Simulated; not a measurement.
# C_S (−2) in a 54-atom cell of ZnS (F-43m), part 2 of 2

Aim: the structure, spin and electronic states of C_S in ZnS (F-43m) with charge −2. The model is a cell of 54 host atoms with 1 S taken out and 1 C put in.

Plane-wave PAW DFT, r2SCAN; relaxation and single points of a defect supercell at fixed charge in a uniform background.

So far: Starting point; Relaxing the atoms, r2SCAN.

**3. Single point**

Level of this step: plane-wave PAW DFT, r2SCAN; single point of a charged defect supercell on the structure relaxed with r2SCAN; PAW set soft_1.

Defect states can disperse in a cell of this size, so the energy is taken again at a 2×2×2 shifted mesh, on the relaxed structure. This run also reports how far each state near the gap is spread.

The sampling is now a 2×2×2 shifted mesh.

Contents of qm2.point/input.yaml:

```yaml
crystal:
  checkpoint: "../qm2.relax.run"
  host: checkpoint
total_charge: -2
basis:
  ecutwfc: 500
  xc_grid: 2
hamiltonian:
  xc: r2scan
  pseudopotentials: { kind: paw, paw: { folder: soft_1 } }
kpoints:
  mp_grid: { grid: [2, 2, 2], shift: [0.5, 0.5, 0.5] }
scf:
  occupations: { method: fermi_dirac, width: 0.01 }
  max_iter: 60
output:
  forces: true
  eigenvalues: true
  charged_corrections:
    epsilon: 6.09
    static_epsilon: 9.21
    defect_position: [0.25, 0.583333, 0.583333]
  eigenstates: { localisation: true }
  populations: true
checkpoint:
  read: "../qm2.relax.run"
  write: "../qm2.point.run"
  compress: false
  write_wavefunctions: false
  write_every: 100000
```

Started as:

```sh
> dft run input.yaml --threads 4 --pin off --max-ram 15073MiB --backend cpu --events-out ev --progress --plain --runs-dir out
```

Numbers of over 12 decimals in the logs are rounded to 6 here.

Output:

```text
[...]
crystal.checkpoint: the structure is that of <dir>, a `relax` run, at its step 6: its result, under r2scan at a charge of -2 e; 54 atoms read, 0 with a starting moment; crystal.structure_sha256 for this input is
[...]
Crystal: 54 atoms, lattice volume = 1057.178 Å³
Basis set: ecut = 500 eV, 26813 PW (Γ), exchange–correlation on 180×180×180 points (8 copies of the dense FFT grid, shifted against one another)
Bands: 297, of which v1, the nominal top of the filled ones, is band 243 counted from 1 (242 counted from 0)
Symmetry: 1 space group operations
[...]
k-points: 4 of 8 (time reversal used)
[...]
Stability of the state it starts from, as read at its close in the unpolarized treatment: not read negative (Ritz values of 1 − χ₀K, real part plus size of imaginary part, from 1.0 to 1.8, by its mixing steps under no symmetry)
[...]
SCF iter   9: F=-113630.471011 eV  HF=-113630.471011 eV  |F-HF|=9.78e-9  |Δ(HF+E_count)|=   1.14e-7  Δρ=1.28e-6  dr2=1.69e-8  dr2_τ=4.52e-10  ethr=2.06e-11  ⟨swp⟩=5.0  Hψ=4400  notcnv=0
SCF 1 converged in 9 iterations: F = -113630.471011 eV  dr2 = 1.69e-8
[...]
SCF converged after 9 iterations
Free energy (F): -113630.471011 eV
[...]
Internal energy: -113630.471011 eV  (E = F + TS)
E sigma→0 (E₀):  -113630.471011 eV
Fermi energy:    7.446130 eV
[...]
--- Forces (eV/Å), atoms counted from 1 ---
  atom   1  Zn     0.03105855     0.02385730     0.02232857
  atom   2  S     -0.02626380    -0.02097640    -0.02406883
  [... 1 atom left out ...]
  atom   4  S     -0.04779658    -0.03274500    -0.03902159
  [... 3 atoms left out ...]
  atom   8  S     -0.04609864    -0.03900161    -0.03706464
  [... 1 atom left out ...]
  atom  10  C      0.01925505     0.04751030     0.03845780
  [... 1 atom left out ...]
  atom  12  S     -0.04541448    -0.03882973     0.00586620
  [... 4 atoms left out ...]
  atom  17  Zn     0.07133529    -0.00245824    -0.00274097
  [... 10 atoms left out ...]
  atom  28  S      0.00471534    -0.03799129    -0.04038416
  atom  29  Zn     0.00833100     0.06564052    -0.00077739
  [... 3 atoms left out ...]
  atom  33  Zn     0.00566364    -0.00686654     0.06856393
  [... 1 atom left out ...]
  atom  35  Zn     0.06183107     0.04901093     0.04927705
  [... 10 atoms left out ...]
  atom  46  S     -0.04133278    -0.03849661    -0.03874387
  [... 8 atoms left out ...]
  max |Σ_I F_I| component: 4.12e-4 eV/Å
--- Charged-cell corrections in eV (Makov–Payne, q = -2.000 e, ε = 6.090 of the electrons, 9.210 with the ions) ---
[...]
E_corr1          = +1.340772  (monopole, q²α_M/2εL)
  F Makov-Payne    = n/a  (the rows are of the electrons' constant alone; dft place-levels tells what screens the charge)
[...]
--- Band table (eV) ---
[...]
[... further k-points left out ...]
--- Löwdin populations: 54 sites ---
  site symbol       q [e]
     0     Zn     10.6843
     1      S      7.1525
  [... 1 atom left out ...]
     3      S      7.1526
  [... 3 atoms left out ...]
     7      S      7.1525
  [... 1 atom left out ...]
     9      C      6.0391
  [... 1 atom left out ...]
    11      S      7.1533
  [... 4 atoms left out ...]
    16     Zn     10.7265
  [... 10 atoms left out ...]
    27      S      7.1534
    28     Zn     10.7274
  [... 3 atoms left out ...]
    32     Zn     10.7273
  [... 1 atom left out ...]
    34     Zn     10.7336
  [... 10 atoms left out ...]
    45      S      7.1525
  [... 8 atoms left out ...]
  spilling = 0.010821 (of n_electrons = 486.000000)
```

It took 3.7 min on 4 threads of Arm Neoverse V1, shared host; peak memory 7.1 GiB.

Under r2SCAN at a 2×2×2 shifted mesh the largest force component on this structure is 0.07 eV/Å.

From eigenstates.tsv, first k-point; energies on the run's zero. The participation number counts the atoms that a state is spread over, of 54; bands count from 0.

```csv
spin,band,energy (eV),occupation,participation,largest share on,share
both,237,4.947,2.00,29.1,S12,0.06
both,238,5.223,2.00,36.4,S20,0.04
both,239,5.224,2.00,36.3,S50,0.04
both,240,6.014,2.00,5.7,C10,0.36
both,241,6.272,2.00,6.3,C10,0.34
both,242,6.277,2.00,6.3,C10,0.34
both,243,8.611,0.00,51.7,Zn39,0.03
both,244,9.315,0.00,46.4,Zn39,0.03
both,245,9.518,0.00,42.9,Zn41,0.04
both,246,9.647,0.00,46.5,Zn25,0.03
both,247,9.648,0.00,46.6,Zn47,0.04
```

Under r2SCAN at the first k-point of a 2×2×2 shifted mesh, the highest filled state is spread over 6 of 54 atoms, and the lowest empty one, 2.33 eV above it, is spread over 52 of 54 atoms.

Valence electrons by atom (Löwdin), nearest atoms first, with the excess over far atoms of the same element, which can also hold differences between inequivalent host sites (the log counts sites from 0):

```csv
atom,distance from the centre (Å),electrons,excess
C10,0.02,6.039,-
Zn35,1.91,10.734,0.049
Zn29,1.94,10.727,0.043
Zn17,1.94,10.727,0.042
Zn33,1.94,10.727,0.043
S4,3.78,7.153,-0.003
S46,3.78,7.153,-0.003
S8,3.78,7.152,-0.003
```

From the caveats of place-levels on the r2SCAN run of this state at a 2×2×2 shifted mesh, each cut to its opening words:

- charge −2: it parts from the run at its places by a charge that spreads by about 1.9 Å along one vector (1.6 Å or more is wide), by its potential at epsilon 6.09, taken [...]
- charge −2: its alignment with the host at atomic sites is doubtful: the mean over the far sites moves by +0.0804 eV from their farther parts to their nearer, more than [...]

**4. Results**

| Property | Result |
| --- | --- |
| charge | −2 |
| total moment | none, the run has no spin polarisation |
| energy gained in the first finished relaxation of this state as set up | 4.28 eV, from the randomly displaced start |
| largest displacement from the ideal sites | 0.42 Å |
| neighbours of C10 | Zn 1.93, Zn 1.93, Zn 1.94, Zn 1.94, S 3.76, S 3.76, S 3.76, S 3.79, S 3.79, S 3.79, S 3.79, S 3.80, S 3.80, S 3.80 Å |
| move of C10 off its site | 0.02 Å |
| highest filled state at the first k-point | spread over 6 of 54 atoms |
| lowest empty state at the first k-point | 2.33 eV above it, spread over 52 of 54 atoms |

In words: At charge −2 the cell relaxes by 4.28 eV from its start (a figure that depends in part on that start) in its first finished relaxation; after the last one (r2SCAN) atoms stand up to 0.42 Å from the ideal sites; at the first k-point the highest filled state is spread over 6 of 54 atoms and the lowest empty one lies 2.33 eV above it. place-levels (r2SCAN) holds charge −2 at 0 μB, and puts (−1/−2) at 1.44 eV above the valence top, with a gap of 2.70 eV. The energy fell by 4.277 eV from the randomly displaced start; against the sites as typed, Zn35 ends farthest off, by 0.42 Å, once the mean shift is taken out. Against a neutral run at the same places, place-levels reads the difference in charge as wide (1.86 Å where it is widest against the cell, wide from 1.62 Å); the carrier so read can be that of either run. Limits: r2SCAN makes the gap too small and tends to spread out bound carriers.

[Logs are printed without paths, hosts, clocks, repeated set-up lines and the standing remarks that a program may print on its own settings, such as how far it seeks lower states.]

[Hosts, paths, dates, database ids (printed as entryN), source tags and the programs' standing remarks are cut or masked in the printed files.]

[A defect's name tells the site on which it was built; relaxed atoms can leave that site.]

[For some hosts the program warned that the k-mesh of the response run may be too coarse for force constants and the static dielectric constant; such warnings are not shown here.]
